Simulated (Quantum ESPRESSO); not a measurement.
# CuS2 (Villamaninite): spin-resolved density of states, part 2 of 2

Where do the states of the two spins of CuS2 (Villamaninite) lie?

Quantum ESPRESSO 7.5; PBEsol; plane waves with GBRV 1.5 PBEsol potentials, no spin-orbit coupling.

So far: The starting structure; The magnetic state.

## 3. Post-processing

Level of this step: PBEsol; plane waves with GBRV 1.5 PBEsol potentials, no spin-orbit coupling, projections on orthogonalised atomic orbitals (Quantum ESPRESSO).

Input file projwfc.in:

```
&PROJWFC
  prefix = 'pwscf'
  outdir = './tmp'
  filpdos = 'pdos'
  ngauss = 0
  degauss = 0.01
  DeltaE = 0.05
  Emin = 0.51
  Emax = 14.51
/
```

The run is started by

```bash
$ OMP_NUM_THREADS=1 mpirun -n 4 projwfc.x -nk 4 -in projwfc.in > projwfc.out
```

What it wrote:

```text
[banner, memory and clock lines left out]
Program PROJWFC v.7.5 starts

     [... lines left out ...]
     IMPORTANT: XC functional enforced from input :
     Exchange-correlation= PBESOL
                           (   1   4  10   8   0   0   0)
     Any further DFT definition will be discarded
     Please, verify this is what you really want

     G-vector sticks info

     Gaussian broadening (read from input): ngauss,degauss=   0    0.010000

     Calling projwave ....

  Problem Sizes
  natomwfc =           84
  nbnd     =           83
  nkstot   =           60
  npwx     =         5628
  nkb      =          216

     Atomic states used for projection
     (read from pseudopotential files):

     state #   1: atom   1 (Cu1), wfc  1 (l=0 m= 1)
     state #   2: atom   1 (Cu1), wfc  2 (l=1 m= 1)
     state #   3: atom   1 (Cu1), wfc  2 (l=1 m= 2)
     state #   4: atom   1 (Cu1), wfc  2 (l=1 m= 3)
     state #   5: atom   1 (Cu1), wfc  3 (l=2 m= 1)
     state #   6: atom   1 (Cu1), wfc  3 (l=2 m= 2)
     state #   7: atom   1 (Cu1), wfc  3 (l=2 m= 3)
     state #   8: atom   1 (Cu1), wfc  3 (l=2 m= 4)
     state #   9: atom   1 (Cu1), wfc  3 (l=2 m= 5)
     state #  10: atom   1 (Cu1), wfc  4 (l=0 m= 1)
     state #  11: atom   1 (Cu1), wfc  5 (l=1 m= 1)
     state #  12: atom   1 (Cu1), wfc  5 (l=1 m= 2)
     state #  13: atom   1 (Cu1), wfc  5 (l=1 m= 3)
     state #  14: atom   2 (Cu1), wfc  1 (l=0 m= 1)
     state #  15: atom   2 (Cu1), wfc  2 (l=1 m= 1)
     state #  16: atom   2 (Cu1), wfc  2 (l=1 m= 2)
     state #  17: atom   2 (Cu1), wfc  2 (l=1 m= 3)
     state #  18: atom   2 (Cu1), wfc  3 (l=2 m= 1)
     state #  19: atom   2 (Cu1), wfc  3 (l=2 m= 2)
     state #  20: atom   2 (Cu1), wfc  3 (l=2 m= 3)
     state #  21: atom   2 (Cu1), wfc  3 (l=2 m= 4)
     state #  22: atom   2 (Cu1), wfc  3 (l=2 m= 5)
     state #  23: atom   2 (Cu1), wfc  4 (l=0 m= 1)
     state #  24: atom   2 (Cu1), wfc  5 (l=1 m= 1)
[...]
state #  37: atom   3 (Cu2), wfc  5 (l=1 m= 1)
     state #  38: atom   3 (Cu2), wfc  5 (l=1 m= 2)
     state #  39: atom   3 (Cu2), wfc  5 (l=1 m= 3)
     state #  40: atom   4 (Cu2), wfc  1 (l=0 m= 1)
     state #  41: atom   4 (Cu2), wfc  2 (l=1 m= 1)
     state #  42: atom   4 (Cu2), wfc  2 (l=1 m= 2)
     state #  43: atom   4 (Cu2), wfc  2 (l=1 m= 3)
     state #  44: atom   4 (Cu2), wfc  3 (l=2 m= 1)
     state #  45: atom   4 (Cu2), wfc  3 (l=2 m= 2)
     state #  46: atom   4 (Cu2), wfc  3 (l=2 m= 3)
     state #  47: atom   4 (Cu2), wfc  3 (l=2 m= 4)
     state #  48: atom   4 (Cu2), wfc  3 (l=2 m= 5)
     state #  49: atom   4 (Cu2), wfc  4 (l=0 m= 1)
     state #  50: atom   4 (Cu2), wfc  5 (l=1 m= 1)
     state #  51: atom   4 (Cu2), wfc  5 (l=1 m= 2)
     state #  52: atom   4 (Cu2), wfc  5 (l=1 m= 3)
     state #  53: atom   5 (S  ), wfc  1 (l=0 m= 1)
     state #  54: atom   5 (S  ), wfc  2 (l=1 m= 1)
     state #  55: atom   5 (S  ), wfc  2 (l=1 m= 2)
     state #  56: atom   5 (S  ), wfc  2 (l=1 m= 3)
     state #  57: atom   6 (S  ), wfc  1 (l=0 m= 1)
     state #  58: atom   6 (S  ), wfc  2 (l=1 m= 1)
     state #  59: atom   6 (S  ), wfc  2 (l=1 m= 2)
     state #  60: atom   6 (S  ), wfc  2 (l=1 m= 3)
     state #  61: atom   7 (S  ), wfc  1 (l=0 m= 1)
     state #  62: atom   7 (S  ), wfc  2 (l=1 m= 1)
     state #  63: atom   7 (S  ), wfc  2 (l=1 m= 2)
     state #  64: atom   7 (S  ), wfc  2 (l=1 m= 3)
     state #  65: atom   8 (S  ), wfc  1 (l=0 m= 1)
     state #  66: atom   8 (S  ), wfc  2 (l=1 m= 1)
     state #  67: atom   8 (S  ), wfc  2 (l=1 m= 2)
     state #  68: atom   8 (S  ), wfc  2 (l=1 m= 3)
     state #  69: atom   9 (S  ), wfc  1 (l=0 m= 1)
     state #  70: atom   9 (S  ), wfc  2 (l=1 m= 1)
     state #  71: atom   9 (S  ), wfc  2 (l=1 m= 2)
     state #  72: atom   9 (S  ), wfc  2 (l=1 m= 3)
     state #  73: atom  10 (S  ), wfc  1 (l=0 m= 1)
     state #  74: atom  10 (S  ), wfc  2 (l=1 m= 1)
     state #  75: atom  10 (S  ), wfc  2 (l=1 m= 2)
     state #  76: atom  10 (S  ), wfc  2 (l=1 m= 3)
     state #  77: atom  11 (S  ), wfc  1 (l=0 m= 1)
     state #  78: atom  11 (S  ), wfc  2 (l=1 m= 1)
     state #  79: atom  11 (S  ), wfc  2 (l=1 m= 2)
     state #  80: atom  11 (S  ), wfc  2 (l=1 m= 3)
     state #  81: atom  12 (S  ), wfc  1 (l=0 m= 1)
     state #  82: atom  12 (S  ), wfc  2 (l=1 m= 1)
     state #  83: atom  12 (S  ), wfc  2 (l=1 m= 2)
     state #  84: atom  12 (S  ), wfc  2 (l=1 m= 3)

 [... projections of the bands left out ...]

Lowdin Charges:

     Atom #   1: total charge =  19.3202, s =  2.5887, p =  7.3126, d =  9.4188,
                 spin up      =   9.6601, s =  1.2944,
                 spin up      =   9.6601, p =  3.6563, pz=  1.2188, px=  1.2188, py=  1.2188,
                 spin up      =   9.6601, d =  4.7094, dz2=  0.9262, dxz=  0.9523, dyz=  0.9523, dx2-y2=  0.9262, dxy=  0.9523,
                 spin down    =   9.6601, s =  1.2944,
                 spin down    =   9.6601, p =  3.6563, pz=  1.2188, px=  1.2188, py=  1.2188,
                 spin down    =   9.6601, d =  4.7094, dz2=  0.9262, dxz=  0.9523, dyz=  0.9523, dx2-y2=  0.9262, dxy=  0.9523,
                 polarization =  -0.0000, s = -0.0000, p = -0.0000, d = -0.0000,
     Atom #   2: total charge =  19.3202, s =  2.5887, p =  7.3126, d =  9.4188,
                 spin up      =   9.6601, s =  1.2944,
                 spin up      =   9.6601, p =  3.6563, pz=  1.2188, px=  1.2188, py=  1.2188,
                 spin up      =   9.6601, d =  4.7094, dz2=  0.9262, dxz=  0.9523, dyz=  0.9523, dx2-y2=  0.9262, dxy=  0.9523,
                 spin down    =   9.6601, s =  1.2944,
                 spin down    =   9.6601, p =  3.6563, pz=  1.2188, px=  1.2188, py=  1.2188,
                 spin down    =   9.6601, d =  4.7094, dz2=  0.9262, dxz=  0.9523, dyz=  0.9523, dx2-y2=  0.9262, dxy=  0.9523,
                 polarization =  -0.0000, s = -0.0000, p = -0.0000, d = -0.0000,
     Atom #   3: total charge =  19.3201, s =  2.5887, p =  7.3126, d =  9.4187,
                 spin up      =   9.6600, s =  1.2944,
                 spin up      =   9.6600, p =  3.6563, pz=  1.2188, px=  1.2188, py=  1.2188,
                 spin up      =   9.6600, d =  4.7094, dz2=  0.9262, dxz=  0.9523, dyz=  0.9523, dx2-y2=  0.9262, dxy=  0.9523,
                 spin down    =   9.6600, s =  1.2944,
                 spin down    =   9.6600, p =  3.6563, pz=  1.2188, px=  1.2188, py=  1.2188,
                 spin down    =   9.6600, d =  4.7094, dz2=  0.9262, dxz=  0.9523, dyz=  0.9523, dx2-y2=  0.9262, dxy=  0.9523,
                 polarization =   0.0000, s =  0.0000, p =  0.0000, d =  0.0000,
     Atom #   4: total charge =  19.3201, s =  2.5887, p =  7.3126, d =  9.4187,
                 spin up      =   9.6600, s =  1.2944,
                 spin up      =   9.6600, p =  3.6563, pz=  1.2188, px=  1.2188, py=  1.2188,
                 spin up      =   9.6600, d =  4.7094, dz2=  0.9262, dxz=  0.9523, dyz=  0.9523, dx2-y2=  0.9262, dxy=  0.9523,
                 spin down    =   9.6600, s =  1.2944,
                 spin down    =   9.6600, p =  3.6563, pz=  1.2188, px=  1.2188, py=  1.2188,
                 spin down    =   9.6600, d =  4.7094, dz2=  0.9262, dxz=  0.9523, dyz=  0.9523, dx2-y2=  0.9262, dxy=  0.9523,
                 polarization =   0.0000, s =  0.0000, p =  0.0000, d =  0.0000,
     Atom #   5: total charge =   5.6970, s =  1.6583, p =  4.0387, d =  0.0000,
                 spin up      =   2.8485, s =  0.8292,
                 spin up      =   2.8485, p =  2.0193, pz=  0.6731, px=  0.6731, py=  0.6731,
                 spin up      =   2.8485, d =  0.0000, dz2=  0.0000, dxz=  0.0000, dyz=  0.0000, dx2-y2=  0.0000, dxy=  0.0000,
                 spin down    =   2.8485, s =  0.8292,
                 spin down    =   2.8485, p =  2.0193, pz=  0.6731, px=  0.6731, py=  0.6731,
                 spin down    =   2.8485, d =  0.0000, dz2=  0.0000, dxz=  0.0000, dyz=  0.0000, dx2-y2=  0.0000, dxy=  0.0000,
                 polarization =  -0.0000, s = -0.0000, p = -0.0000, d =  0.0000,
     Atom #   6: total charge =   5.6970, s =  1.6583, p =  4.0387, d =  0.0000,
                 spin up      =   2.8485, s =  0.8292,
                 spin up      =   2.8485, p =  2.0193, pz=  0.6731, px=  0.6731, py=  0.6731,
                 spin up      =   2.8485, d =  0.0000, dz2=  0.0000, dxz=  0.0000, dyz=  0.0000, dx2-y2=  0.0000, dxy=  0.0000,
                 spin down    =   2.8485, s =  0.8292,
                 spin down    =   2.8485, p =  2.0193, pz=  0.6731, px=  0.6731, py=  0.6731,
                 spin down    =   2.8485, d =  0.0000, dz2=  0.0000, dxz=  0.0000, dyz=  0.0000, dx2-y2=  0.0000, dxy=  0.0000,
                 polarization =  -0.0000, s = -0.0000, p = -0.0000, d =  0.0000,
     Atom #   7: total charge =   5.6970, s =  1.6583, p =  4.0387, d =  0.0000,
                 spin up      =   2.8485, s =  0.8292,
                 spin up      =   2.8485, p =  2.0194, pz=  0.6731, px=  0.6731, py=  0.6731,
                 spin up      =   2.8485, d =  0.0000, dz2=  0.0000, dxz=  0.0000, dyz=  0.0000, dx2-y2=  0.0000, dxy=  0.0000,
                 spin down    =   2.8485, s =  0.8292,
                 spin down    =   2.8485, p =  2.0193, pz=  0.6731, px=  0.6731, py=  0.6731,
                 spin down    =   2.8485, d =  0.0000, dz2=  0.0000, dxz=  0.0000, dyz=  0.0000, dx2-y2=  0.0000, dxy=  0.0000,
                 polarization =   0.0000, s =  0.0000, p =  0.0000, d =  0.0000,
     Atom #   8: total charge =   5.6970, s =  1.6583, p =  4.0387, d =  0.0000,
                 spin up      =   2.8485, s =  0.8292,
                 spin up      =   2.8485, p =  2.0194, pz=  0.6731, px=  0.6731, py=  0.6731,
                 spin up      =   2.8485, d =  0.0000, dz2=  0.0000, dxz=  0.0000, dyz=  0.0000, dx2-y2=  0.0000, dxy=  0.0000,
                 spin down    =   2.8485, s =  0.8292,
                 spin down    =   2.8485, p =  2.0193, pz=  0.6731, px=  0.6731, py=  0.6731,
                 spin down    =   2.8485, d =  0.0000, dz2=  0.0000, dxz=  0.0000, dyz=  0.0000, dx2-y2=  0.0000, dxy=  0.0000,
                 polarization =   0.0000, s =  0.0000, p =  0.0000, d =  0.0000,
     Atom #   9: total charge =   5.6970, s =  1.6583, p =  4.0387, d =  0.0000,
                 spin up      =   2.8485, s =  0.8292,
                 spin up      =   2.8485, p =  2.0193, pz=  0.6731, px=  0.6731, py=  0.6731,
                 spin up      =   2.8485, d =  0.0000, dz2=  0.0000, dxz=  0.0000, dyz=  0.0000, dx2-y2=  0.0000, dxy=  0.0000,
                 spin down
```

Elapsed: 6 s, on 4 MPI ranks of Arm Neoverse V1, shared host; peak memory 0.44 GiB; 26 s of CPU time.

The density of states has structure finer than the step of the table below, so its rows give means over 0.5 eV, whole bins alone (the curve runs from -9.00 to 5.05 eV). Peaks (eV: height): up = down -4.50: 7.63, -2.65: 29.8, -1.35: 6.96, 2.40: 6.6; Cu1 d up -2.65: 6.77, -1.35: 1.06; Cu1 d down -2.65: 6.77, -1.35: 1.06; S5 p up -7.00: 0.459, -6.55: 0.471, -4.50: 0.612, 2.40: 0.542; S5 p down -7.00: 0.459, -6.55: 0.471, -4.50: 0.612, 2.40: 0.542.

Gaussian broadening of 0.136 eV on the SCF mesh. Density of states against energy, zero at the Fermi level; means over each step; values in states/eV/cell:

| energy (eV) | up = down | Cu1 d up | Cu1 d down | S5 p up | S5 p down |
| --- | --- | --- | --- | --- | --- |
| -8.0 | 0 | 0 | 0 | 0 | 0 |
| -7.5 | 0.0593 | 3.1e-4 | 3.1e-4 | 0.00584 | 0.00584 |
| -7.0 | 3.13 | 0.0209 | 0.0209 | 0.306 | 0.306 |
| -6.5 | 4.07 | 0.0511 | 0.0511 | 0.386 | 0.386 |
| -6.0 | 2.86 | 0.0558 | 0.0558 | 0.263 | 0.263 |
| -5.5 | 3.42 | 0.0995 | 0.0995 | 0.305 | 0.305 |
| -5.0 | 3.78 | 0.179 | 0.179 | 0.321 | 0.321 |
| -4.5 | 6.19 | 0.396 | 0.396 | 0.498 | 0.498 |
| -4.0 | 3.11 | 0.359 | 0.359 | 0.172 | 0.172 |
| -3.5 | 6.88 | 0.828 | 0.828 | 0.348 | 0.348 |
| -3.0 | 9.38 | 1.76 | 1.76 | 0.213 | 0.213 |
| -2.5 | 18.0 | 3.91 | 3.91 | 0.183 | 0.183 |
| -2.0 | 3.16 | 0.295 | 0.295 | 0.179 | 0.179 |
| -1.5 | 3.73 | 0.584 | 0.584 | 0.130 | 0.130 |
| -1.0 | 2.76 | 0.338 | 0.338 | 0.142 | 0.142 |
| -0.5 | 3.90 | 0.389 | 0.389 | 0.244 | 0.244 |
| 0.0 | 3.36 | 0.272 | 0.272 | 0.246 | 0.246 |
| 0.5 | 1.75 | 0.133 | 0.133 | 0.137 | 0.137 |
| 1.0 | 0.395 | 0.0257 | 0.0257 | 0.0355 | 0.0355 |
| 1.5 | 0.0437 | 0.00193 | 0.00193 | 0.00418 | 0.00418 |
| 2.0 | 0.866 | 0.00662 | 0.00662 | 0.0729 | 0.0729 |
| 2.5 | 5.11 | 0.0445 | 0.0445 | 0.425 | 0.425 |
| 3.0 | 1.98 | 0.0141 | 0.0141 | 0.181 | 0.181 |
| 3.5 | 0.0600 | 6.5e-5 | 6.5e-5 | 0.00446 | 0.00446 |
| 4.0 | 1.69 | 0.00482 | 0.00482 | 0.0398 | 0.0398 |
| 4.5 | 3.73 | 0.0102 | 0.0102 | 0.112 | 0.112 |

## 4. Summary of results

- state: non-magnetic

**Reading.** Distinct peaks of the density of states (up = down) stand at -4.50, -2.65, -1.35, -0.60 and 2.40 eV; the one at -2.65 eV is strongest. These are Kohn–Sham states without spin–orbit coupling, on the mesh of the self-consistent run. No Hubbard term acts here. In such compounds local and semilocal functionals without one often delocalise the d electrons, and can shrink or lose moments and miss the size, sign and order of the couplings.

[Logs and program files are shortened in this print: banners, set-up blocks, solver, clock and traceback lines can be left out without a mark of their own.]

[Logs are printed without paths, hosts, clocks, repeated set-up lines and the standing remarks that a program may print on its own settings, such as how far it seeks lower states.]

[Hosts, paths, dates, database ids (printed as entryN), source tags and the programs' standing remarks are cut or masked in the printed files.]

[Where a cell is said to come from a database of computed structures, the database is the Materials Project.]
